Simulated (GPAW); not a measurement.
## ZrBrN (Pmmn): the Br K absorption edge

What does one-electron theory with a core hole give for the Br K edge of ZrBrN (Pmmn)?

Calculated with GPAW 26.7.0; X-ray absorption from dipole matrix elements to empty bands, plane-wave PAW LDA.

Report form: the programs' logs are mostly left out.

## Step 1: Starting point

Symmetry: Pmmn, No. 59, orthorhombic system. The conventional cell has a = 3.581 Å, b = 4.116 Å, c = 8.701 Å, α = 90.00°, β = 90.00°, γ = 90.00°. Nearest to Zr lie 4 N at 2.12 Å and 2 Br at 2.85 Å. Nearest to Br lie 2 Zr at 2.85 Å. N has 4 Zr at 2.12 Å nearest. Farther neighbours and most contacts between anions are not listed.

Coordinates:

```xyz
6
Lattice="3.5810 0.0000 0.0000 0.0000 4.1160 0.0000 0.0000 0.0000 8.7010" Properties=species:S:1:pos:R:3 pbc="T T T"
Zr    1.7905    0.0000    7.8744
Zr    0.0000    2.0580    0.8266
Br    0.0000    0.0000    5.6557
Br    1.7905    2.0580    3.0454
N     0.0000    0.0000    0.3045
N     1.7905    2.0580    8.3965
```

## Step 2: Ground state of the crystal

A plain self-consistent run shows whether there is a gap, which decides the set-up of the core-hole run.

File scf.py:

```python
import numpy as np
from ase import Atoms
from ase.parallel import parprint, paropen
from gpaw import GPAW, PW, FermiDirac, Mixer, MixerDif, setup_paths
from gpaw.test import gen
setup_paths.insert(0, '.')
gen('Br', name='nch1s', xcname='LDA', corehole=(1, 0, 0), write_xml=True)
from gpaw.mpi import world
world.barrier()

atoms = Atoms('Zr2Br2N2',
    cell=[[3.581, 0, 0],
     [0, 4.116, 0],
     [0, 0, 8.701]],
    scaled_positions=[[0.5, 0, 0.905],
     [0, 0.5, 0.095],
     [0, 0, 0.65],
     [0.5, 0.5, 0.35],
     [0, 0, 0.035],
     [0.5, 0.5, 0.965]],
    pbc=True)
atoms.calc = calc = GPAW(legacy_gpaw=True, mode=PW(500), xc='LDA', setups={2: 'nch1s'},
    kpts={'size': (7, 6, 3), 'gamma': True}, occupations=FermiDirac(0.05),
    charge=0, mixer=Mixer(0.1, 5, 50), maxiter=150,
    convergence={'density': 0.0001}, txt='scf.txt')
energy = atoms.get_potential_energy() + calc.get_reference_energy()
ef = calc.get_fermi_level()
out = dict(energy=energy, fermi=ef, forces=atoms.get_forces().tolist())
parprint(f'all-electron energy {energy:.4f} eV, Fermi level {ef:.4f} eV')
ev = np.array([[calc.get_eigenvalues(k, s) for k in range(len(calc.get_ibz_k_points()))] for s in range(calc.get_number_of_spins())])
out['homo'], out['lumo'], out['counts'] = ev[ev < ef].max(), ev[ev > ef].min(), sorted(set((ev < ef).sum((0, 2)).tolist()))
out['filled'] = (ev[:, 0] < ef).sum(1).tolist()
import json
with paropen('out.json', 'w') as f:
    json.dump(out, f)
```

On the command line:

```console
$ OMP_NUM_THREADS=1 mpirun -n 4 gpaw python scf.py
```

The job ended after 18 s (4 MPI ranks of Arm Neoverse V2, shared host; peak memory 0.23 GiB).

The mesh shows a gap of 1.50 eV, so the hole is first treated in a charged cell, without the excited electron.

## Step 3: Spectrum without a core hole, Br atom 3

Without a hole the spectrum is the empty density of states of the right symmetry on the absorber, weighted by matrix elements. It needs only the small cell and serves as the baseline. The data set with a hole of occupation 0 only carries the core orbital.

The absorber has 2 Zr at 2.85 Å (bent, 78°, site symmetry mm2).

File xas.py:

```python
import numpy as np
from ase import Atoms
from ase.parallel import parprint, paropen
from gpaw import GPAW, PW, FermiDirac, Mixer, MixerDif, setup_paths
from gpaw.test import gen
setup_paths.insert(0, '.')
gen('Br', name='nch1s', xcname='LDA', corehole=(1, 0, 0), write_xml=True)
from gpaw.mpi import world
world.barrier()

atoms = Atoms('Zr2Br2N2',
    cell=[[3.581, 0, 0],
     [0, 4.116, 0],
     [0, 0, 8.701]],
    scaled_positions=[[0.5, 0, 0.905],
     [0, 0.5, 0.095],
     [0, 0, 0.65],
     [0.5, 0.5, 0.35],
     [0, 0, 0.035],
     [0.5, 0.5, 0.965]],
    pbc=True)
atoms.calc = calc = GPAW(legacy_gpaw=True, mode=PW(500), xc='LDA', setups={2: 'nch1s'},
    kpts={'size': (7, 6, 3), 'gamma': True}, occupations=FermiDirac(0.02),
    charge=0, mixer=Mixer(0.1, 5, 50), maxiter=150,
    convergence={'density': 0.0001}, txt='scf.txt')
energy = atoms.get_potential_energy() + calc.get_reference_energy()
ef = calc.get_fermi_level()
out = dict(energy=energy, fermi=ef, forces=atoms.get_forces().tolist())
parprint(f'all-electron energy {energy:.4f} eV, Fermi level {ef:.4f} eV')
ev = np.array([[calc.get_eigenvalues(k, s) for k in range(len(calc.get_ibz_k_points()))] for s in range(calc.get_number_of_spins())])
out['homo'], out['lumo'], out['counts'] = ev[ev < ef].max(), ev[ev > ef].min(), sorted(set((ev < ef).sum((0, 2)).tolist()))
out['filled'] = (ev[:, 0] < ef).sum(1).tolist()

from ase.units import Ha
from gpaw.xas import dipole_matrix_elements
nb = int(calc.get_number_of_electrons() / 2) + 89
top, nb = nb, nb + 8 + nb // 12
nscf = calc.fixed_density(kpts={'size': (5, 5, 3), 'gamma': True}, nbands=nb,
    convergence={'bands': top, 'eigenstates': 1e-5}, maxiter=60, txt='nscf.txt')
cell = atoms.cell.array
ops = [cell.T @ U.T @ np.linalg.inv(cell.T) for U in nscf.wfs.kd.symmetry.op_scc]
filled = [24]  # bands filled in the ground state, by spin
E = np.arange(-25, 34, 0.1)
fwhm = np.interp(E, [4, 25], [2.52, 3.5])
Y, X, zero, highest = 0, 0, 1e9, 1e9
for spin in range(nscf.get_number_of_spins()):
    wfs = nscf.wfs
    A = dipole_matrix_elements(wfs.setups[2])
    eps = np.zeros((wfs.kd.nibzkpts, nb))
    d = np.zeros((3, A.shape[1], wfs.kd.nibzkpts, nb), complex)
    for kpt in wfs.kpt_u:
        if kpt.s == spin and 2 in kpt.P_ani:
            eps[kpt.k] = kpt.eps_n * Ha
            d[:, :, kpt.k] = (kpt.weight * wfs.nspins / 2) ** 0.5 * np.inner(A, kpt.P_ani[2])
    world.sum(eps)
    world.sum(d)
    T = np.einsum('amkn,bmkn->abkn', d, d.conj()).real
    T = sum(np.einsum('ai,ijkn,bj->abkn', R, T, R) for R in ops) / len(ops)
    empty = np.ones_like(eps, bool) & (np.arange(nb) >= filled[spin])
    zero, highest = min(zero, eps[empty].min()), min(highest, eps[:, top - 1].min())
    lines = [(eps, T, empty)] if spin == 0 else lines + [(eps, T, empty)]
for eps, T, empty in lines:
    f = np.einsum('aakn->akn', T).reshape(3, -1)
    x = eps.ravel() - zero
    w = np.interp(x, E, fwhm) / 2.35482
    g = np.exp(-0.5 * ((E[:, None] - x) / w) ** 2) / (w * (2 * np.pi) ** 0.5)
    Y = Y + (f * empty.ravel()) @ g.T
    X = X + (f * ~empty.ravel()) @ g.T
out.update(E=E.round(2).tolist(), xas=Y.tolist(), xes=X.tolist(), zero=zero, valid=highest - zero, nk=len(eps), nb=nb)
for i in range(0, len(E), 10):
    parprint(f'{E[i]:7.2f}', *(f'{v:10.3e}' for v in Y[:, i]))
import json
with paropen('out.json', 'w') as f:
    json.dump(out, f)
```

On the command line:

```console
$ OMP_NUM_THREADS=1 mpirun -n 4 gpaw python xas.py
```

Run time: 48 s. Hardware: 4 MPI ranks; peak memory 0.32 GiB.

The Br K spectrum, Br atom 3, no core hole (energy from the lowest empty level; intensity scaled to a mean of 1 over the first 20 eV; polarised curves are means over the symmetry-equivalent atoms):

```
E (eV)  isotropic  ε ∥ x  ε ∥ y  ε ∥ z
  -2.0       0.00   0.00   0.00   0.00
  -1.0       0.03   0.04   0.03   0.02
   0.0       0.18   0.23   0.20   0.10
   1.0       0.53   0.69   0.59   0.32
   2.0       0.88   1.05   0.95   0.64
   3.0       0.96   0.93   0.87   1.07
   4.0       0.89   0.69   0.59   1.40
   5.0       0.89   0.73   0.57   1.37
   6.0       0.99   0.95   0.77   1.26
   7.0       1.14   1.17   0.97   1.28
   8.0       1.39   1.44   1.14   1.58
   9.0       1.64   1.76   1.31   1.86
  10.0       1.62   1.82   1.37   1.67
  11.0       1.31   1.49   1.22   1.22
  12.0       0.98   1.07   0.96   0.91
  13.0       0.81   0.87   0.79   0.79
  14.0       0.79   0.85   0.77   0.75
  15.0       0.80   0.84   0.84   0.72
  16.0       0.79   0.74   0.94   0.69
  17.0       0.83   0.67   1.08   0.73
  18.0       0.93   0.71   1.21   0.85
  19.0       1.07   0.91   1.27   1.03
  20.0       1.22   1.16   1.27   1.22
  21.0       1.29   1.33   1.24   1.30
  22.0       1.25   1.31   1.21   1.21
  23.0       1.13   1.15   1.16   1.07
  24.0       1.05   1.03   1.08   1.02
  25.0       1.08   1.08   1.02   1.13
  26.0       1.20   1.26   1.05   1.30
  27.0       1.33   1.42   1.15   1.40
  28.0       1.36   1.44   1.24   1.41
  29.0       1.28   1.30   1.22   1.33
  30.0       1.12   1.09   1.08   1.20
  31.0       0.96   0.90   0.91   1.06
  32.0       0.86   0.81   0.82   0.94
```

Main maxima below 30 eV (height): 2.8 eV (0.96), 9.4 eV (1.68), 21.2 eV (1.29) and 27.8 eV (1.36). A K edge sees empty p states on the absorber.

The same matrix elements for filled bands give the Br K emission of Br atom 3 (ground-state approximation; energy from the lowest empty level, largest value 1):

```csv
E (eV),emission
-24.00,0.00
-23.25,0.00
-22.50,0.00
-21.75,0.00
-21.00,0.00
-20.25,0.00
-19.50,0.00
-18.75,0.00
-18.00,0.00
-17.25,0.00
-16.50,0.00
-15.75,0.00
-15.00,0.00
-14.25,0.00
-13.50,0.00
-12.75,0.00
-12.00,0.00
-11.25,0.00
-10.50,0.00
-9.75,0.00
-9.00,0.00
-8.25,0.00
-7.50,0.01
-6.75,0.04
-6.00,0.12
-5.25,0.29
-4.50,0.54
-3.75,0.82
-3.00,1.00
-2.25,0.90
-1.50,0.59
-0.75,0.26
0.00,0.08
0.75,0.02
1.50,0.00
2.25,0.00
3.00,0.00
```

Emission maxima: -2.8 eV (1.00).

## Step 4: Supercell without a hole, the energy reference

The photon energy needs a difference of total energies, so the cell and mesh of the coming hole run are first run without a hole.

Changes to scf.py since step 2:

```diff
@@ -10,15 +10,33 @@
 
-atoms = Atoms('Zr2Br2N2',
-    cell=[[3.581, 0, 0],
-     [0, 4.116, 0],
-     [0, 0, 8.701]],
-    scaled_positions=[[0.5, 0, 0.905],
-     [0, 0.5, 0.095],
-     [0, 0, 0.65],
-     [0.5, 0.5, 0.35],
-     [0, 0, 0.035],
-     [0.5, 0.5, 0.965]],
+atoms = Atoms('Zr8Br8N8',
+    cell=[[0, -8.232, 0],
+     [7.162, -4.116, 0],
+     [0, 4.116, 8.701]],
+    scaled_positions=[[0.3275, 0.25, 0.905],
+     [0.8275, 0.25, 0.905],
+     [0.5775, 0.75, 0.905],
+     [0.0775, 0.75, 0.905],
+     [0.7975, 0, 0.095],
+     [0.2975, 0, 0.095],
+     [0.0475, 0.5, 0.095],
+     [0.5475, 0.5, 0.095],
+     [0.325, 0, 0.65],
+     [0.825, 0, 0.65],
+     [0.575, 0.5, 0.65],
+     [0.075, 0.5, 0.65],
+     [0.8, 0.25, 0.35],
+     [0.3, 0.25, 0.35],
+     [0.05, 0.75, 0.35],
+     [0.55, 0.75, 0.35],
+     [0.0175, 0, 0.035],
+     [0.5175, 0, 0.035],
+     [0.2675, 0.5, 0.035],
+     [0.7675, 0.5, 0.035],
+     [0.1075, 0.25, 0.965],
+     [0.6075, 0.25, 0.965],
+     [0.3575, 0.75, 0.965],
+     [0.8575, 0.75, 0.965]],
     pbc=True)
-atoms.calc = calc = GPAW(legacy_gpaw=True, mode=PW(500), xc='LDA', setups={2: 'nch1s'},
-    kpts={'size': (7, 6, 3), 'gamma': True}, occupations=FermiDirac(0.05),
+atoms.calc = calc = GPAW(legacy_gpaw=True, mode=PW(500), xc='LDA', setups={8: 'nch1s'},
+    kpts={'size': (3, 3, 3), 'gamma': True}, occupations=FermiDirac(0.02),
     charge=0, mixer=Mixer(0.1, 5, 50), maxiter=150,
```

On the command line:

```console
$ OMP_NUM_THREADS=1 mpirun -n 4 gpaw python scf.py
```

Wall time 2.6 min (4 MPI ranks); peak memory 0.61 GiB; 10 min of CPU time.

Reference energy: -1360751.886 eV with the cores included.

## Step 5: Spectrum with FCH, Br atom 3

The holes are 8.2 Å apart. In GPAW the data set carries the hole's charge, so charge=0 means a charged cell and charge=-1 a neutral one. The excited electron is left out and a uniform background balances the charge. After the field has converged, empty bands are computed with the density fixed and the dipole matrix elements are summed.

Changes to xas.py since step 3:

```diff
@@ -6,3 +6,3 @@
 setup_paths.insert(0, '.')
-gen('Br', name='nch1s', xcname='LDA', corehole=(1, 0, 0), write_xml=True)
+gen('Br', name='fch1s', xcname='LDA', corehole=(1, 0, 1), write_xml=True)
 from gpaw.mpi import world
@@ -10,15 +10,33 @@
 
-atoms = Atoms('Zr2Br2N2',
-    cell=[[3.581, 0, 0],
-     [0, 4.116, 0],
-     [0, 0, 8.701]],
-    scaled_positions=[[0.5, 0, 0.905],
-     [0, 0.5, 0.095],
-     [0, 0, 0.65],
-     [0.5, 0.5, 0.35],
-     [0, 0, 0.035],
-     [0.5, 0.5, 0.965]],
+atoms = Atoms('Zr8Br8N8',
+    cell=[[0, -8.232, 0],
+     [7.162, -4.116, 0],
+     [0, 4.116, 8.701]],
+    scaled_positions=[[0.3275, 0.25, 0.905],
+     [0.8275, 0.25, 0.905],
+     [0.5775, 0.75, 0.905],
+     [0.0775, 0.75, 0.905],
+     [0.7975, 0, 0.095],
+     [0.2975, 0, 0.095],
+     [0.0475, 0.5, 0.095],
+     [0.5475, 0.5, 0.095],
+     [0.325, 0, 0.65],
+     [0.825, 0, 0.65],
+     [0.575, 0.5, 0.65],
+     [0.075, 0.5, 0.65],
+     [0.8, 0.25, 0.35],
+     [0.3, 0.25, 0.35],
+     [0.05, 0.75, 0.35],
+     [0.55, 0.75, 0.35],
+     [0.0175, 0, 0.035],
+     [0.5175, 0, 0.035],
+     [0.2675, 0.5, 0.035],
+     [0.7675, 0.5, 0.035],
+     [0.1075, 0.25, 0.965],
+     [0.6075, 0.25, 0.965],
+     [0.3575, 0.75, 0.965],
+     [0.8575, 0.75, 0.965]],
     pbc=True)
-atoms.calc = calc = GPAW(legacy_gpaw=True, mode=PW(500), xc='LDA', setups={2: 'nch1s'},
-    kpts={'size': (7, 6, 3), 'gamma': True}, occupations=FermiDirac(0.02),
+atoms.calc = calc = GPAW(legacy_gpaw=True, mode=PW(500), xc='LDA', setups={8: 'fch1s'},
+    kpts={'size': (3, 3, 3), 'gamma': True}, occupations=FermiDirac(0.02),
     charge=0, mixer=Mixer(0.1, 5, 50), maxiter=150,
@@ -35,5 +53,5 @@
 from gpaw.xas import dipole_matrix_elements
-nb = int(calc.get_number_of_electrons() / 2) + 89
+nb = int(calc.get_number_of_electrons() / 2) + 347
 top, nb = nb, nb + 8 + nb // 12
-nscf = calc.fixed_density(kpts={'size': (5, 5, 3), 'gamma': True}, nbands=nb,
+nscf = calc.fixed_density(kpts={'size': (3, 3, 3), 'gamma': True}, nbands=nb,
     convergence={'bands': top, 'eigenstates': 1e-5}, maxiter=60, txt='nscf.txt')
@@ -41,4 +59,4 @@
 ops = [cell.T @ U.T @ np.linalg.inv(cell.T) for U in nscf.wfs.kd.symmetry.op_scc]
-filled = [24]  # bands filled in the ground state, by spin
-E = np.arange(-25, 34, 0.1)
+filled = [96]  # bands filled in the ground state, by spin
+E = np.arange(-6, 34, 0.1)
 fwhm = np.interp(E, [4, 25], [2.52, 3.5])
@@ -47,3 +65,3 @@
     wfs = nscf.wfs
-    A = dipole_matrix_elements(wfs.setups[2])
+    A = dipole_matrix_elements(wfs.setups[8])
     eps = np.zeros((wfs.kd.nibzkpts, nb))
@@ -51,5 +69,5 @@
     for kpt in wfs.kpt_u:
-        if kpt.s == spin and 2 in kpt.P_ani:
+        if kpt.s == spin and 8 in kpt.P_ani:
             eps[kpt.k] = kpt.eps_n * Ha
-            d[:, :, kpt.k] = (kpt.weight * wfs.nspins / 2) ** 0.5 * np.inner(A, kpt.P_ani[2])
+            d[:, :, kpt.k] = (kpt.weight * wfs.nspins / 2) ** 0.5 * np.inner(A, kpt.P_ani[8])
     world.sum(eps)
```

On the command line:

```console
$ OMP_NUM_THREADS=1 mpirun -n 4 gpaw python xas.py
```

Wall time 14 min (4 MPI ranks); peak memory 1.2 GiB; 55 min of CPU time.

The Br K spectrum, Br atom 3, full core hole (charged cell) (energy from the lowest empty level; intensity scaled to a mean of 1 over the first 20 eV; polarised curves are means over the symmetry-equivalent atoms):

```csv
E (eV),isotropic,ε ∥ x,ε ∥ y,ε ∥ z
-2.0,0.00,0.01,0.00,0.00
-1.5,0.02,0.02,0.02,0.01
-1.0,0.05,0.07,0.05,0.03
-0.5,0.12,0.16,0.11,0.09
0.0,0.25,0.33,0.23,0.21
0.5,0.44,0.54,0.38,0.39
1.0,0.64,0.75,0.53,0.64
1.5,0.81,0.87,0.63,0.93
2.0,0.90,0.87,0.64,1.19
2.5,0.91,0.79,0.57,1.36
3.0,0.87,0.70,0.48,1.42
3.5,0.81,0.66,0.43,1.35
4.0,0.78,0.68,0.44,1.21
4.5,0.79,0.76,0.52,1.08
5.0,0.84,0.86,0.64,1.02
5.5,0.93,0.97,0.79,1.03
6.0,1.04,1.07,0.93,1.11
6.5,1.17,1.19,1.06,1.25
7.0,1.32,1.35,1.17,1.42
7.5,1.47,1.54,1.26,1.60
8.0,1.58,1.71,1.32,1.71
8.5,1.62,1.82,1.33,1.71
9.0,1.58,1.82,1.31,1.59
9.5,1.45,1.70,1.26,1.38
10.0,1.27,1.48,1.18,1.14
10.5,1.08,1.23,1.08,0.93
11.0,0.92,1.00,0.97,0.78
11.5,0.80,0.82,0.88,0.70
12.0,0.73,0.70,0.81,0.67
12.5,0.70,0.65,0.80,0.66
13.0,0.71,0.65,0.82,0.67
13.5,0.74,0.67,0.86,0.69
14.0,0.77,0.71,0.90,0.71
14.5,0.80,0.76,0.94,0.72
15.0,0.83,0.79,0.97,0.73
15.5,0.86,0.82,1.02,0.74
16.0,0.90,0.85,1.09,0.77
16.5,0.96,0.87,1.19,0.82
17.0,1.03,0.90,1.29,0.89
17.5,1.10,0.94,1.38,0.98
18.0,1.17,0.98,1.43,1.09
18.5,1.23,1.04,1.43,1.21
19.0,1.27,1.11,1.40,1.32
19.5,1.32,1.19,1.35,1.41
20.0,1.34,1.27,1.30,1.46
20.5,1.36,1.35,1.26,1.46
21.0,1.35,1.41,1.24,1.41
21.5,1.33,1.43,1.21,1.33
22.0,1.28,1.42,1.19,1.24
22.5,1.24,1.38,1.15,1.17
23.0,1.19,1.33,1.12,1.13
23.5,1.17,1.29,1.09,1.13
24.0,1.17,1.27,1.07,1.17
24.5,1.20,1.27,1.09,1.23
25.0,1.24,1.30,1.12,1.32
25.5,1.29,1.32,1.17,1.39
26.0,1.33,1.33,1.21,1.44
26.5,1.33,1.30,1.23,1.46
27.0,1.31,1.26,1.23,1.45
27.5,1.27,1.21,1.19,1.41
28.0,1.21,1.15,1.14,1.35
28.5,1.16,1.11,1.08,1.28
29.0,1.10,1.08,1.03,1.20
29.5,1.06,1.06,0.98,1.12
30.0,1.01,1.04,0.95,1.05
30.5,0.98,1.02,0.95,0.98
31.0,0.96,1.00,0.96,0.93
31.5,0.95,0.97,0.99,0.90
32.0,0.95,0.94,1.04,0.88
```

Main maxima below 30 eV (height): 2.4 eV (0.91), 8.4 eV (1.62), 20.6 eV (1.36) and 26.4 eV (1.33). 

## Step 6: With and without the hole

Both curves are counted from their own zero, so only the shift of weight within the empty states shows.

```csv
E (eV),no hole,FCH
-2.0,0.00,0.00
-1.0,0.03,0.05
0.0,0.18,0.25
1.0,0.53,0.64
2.0,0.88,0.90
3.0,0.96,0.87
4.0,0.89,0.78
5.0,0.89,0.84
6.0,0.99,1.04
7.0,1.14,1.32
8.0,1.39,1.58
9.0,1.64,1.58
10.0,1.62,1.27
11.0,1.31,0.92
12.0,0.98,0.73
13.0,0.81,0.71
14.0,0.79,0.77
15.0,0.80,0.83
16.0,0.79,0.90
17.0,0.83,1.03
18.0,0.93,1.17
19.0,1.07,1.27
20.0,1.22,1.34
21.0,1.29,1.35
22.0,1.25,1.28
23.0,1.13,1.19
24.0,1.05,1.17
25.0,1.08,1.24
26.0,1.20,1.33
27.0,1.33,1.31
28.0,1.36,1.21
29.0,1.28,1.10
30.0,1.12,1.01
31.0,0.96,0.96
32.0,0.86,0.95
```

With each curve scaled to its own mean, the area from −2 to 6 eV with the hole is 4.8 against 4.8, and the centre of weight from −1 to 20 eV moves by +0.2 eV (first and strongest maxima below 20 eV: 2.8 eV (0.96) and 9.4 eV (1.68) without the hole, 2.4 eV (0.91) and 8.4 eV (1.62) with it), a small effect on these measures.

## Step 7: Results

| Property | Result |
| --- | --- |
| absorber and edge | Br K, atom 3 of the ground-state input (counted from 1) |
| surroundings | 2 Zr at 2.85 Å (bent, 78°, site symmetry mm2) |
| highest intensity below 24 eV | 8.4 eV above the zero, height 1.62 |

In words: The Br K edge of atom 3, with 2 Zr at 2.85 Å (bent, 78°, site symmetry mm2), has its highest intensity of the first 24 eV at 8.4 eV above the zero, 1.6 times the mean level of the first 20 eV (Gaussian full width 2.52 eV up to 4 eV, rising linearly to 3.5 eV at 25 eV). With each curve scaled to its own mean, the area from −2 to 6 eV with the hole is 4.8 against 4.8, and the centre of weight from −1 to 20 eV moves by +0.2 eV (first and strongest maxima below 20 eV: 2.8 eV (0.96) and 9.4 eV (1.68) without the hole, 2.4 eV (0.91) and 8.4 eV (1.62) with it), a small effect on these measures. At the Br K edge of atom 3 polarisation matters most near 3.2 eV, where the curves differ by 1.0 on this scale. The script folds with a Gaussian, whereas the core hole's own line is a Lorentzian, so the onset is too steep and the first peak too high. Lifetime broadening is put in by hand, and intensities beyond about 20 eV depend on it and on the partial waves. The structure is a published determination, not relaxed.

[Logs are printed without paths, hosts, clocks, repeated set-up lines and the standing remarks that a program may print on its own settings, such as how far it seeks lower states.]

[Hosts, paths, dates, database ids (printed as entryN), source tags and the programs' standing remarks are cut or masked in the printed files.]

[Lists of maxima count a maximum above −3 eV only where it reaches 4 % of the highest in the window and stands out from its surroundings by 2 % of it (1.5 % where it reaches 55 %); shoulders and weaker maxima are passed over, and of the rest the first, up to two pre-edge ones and the few strongest are named.]
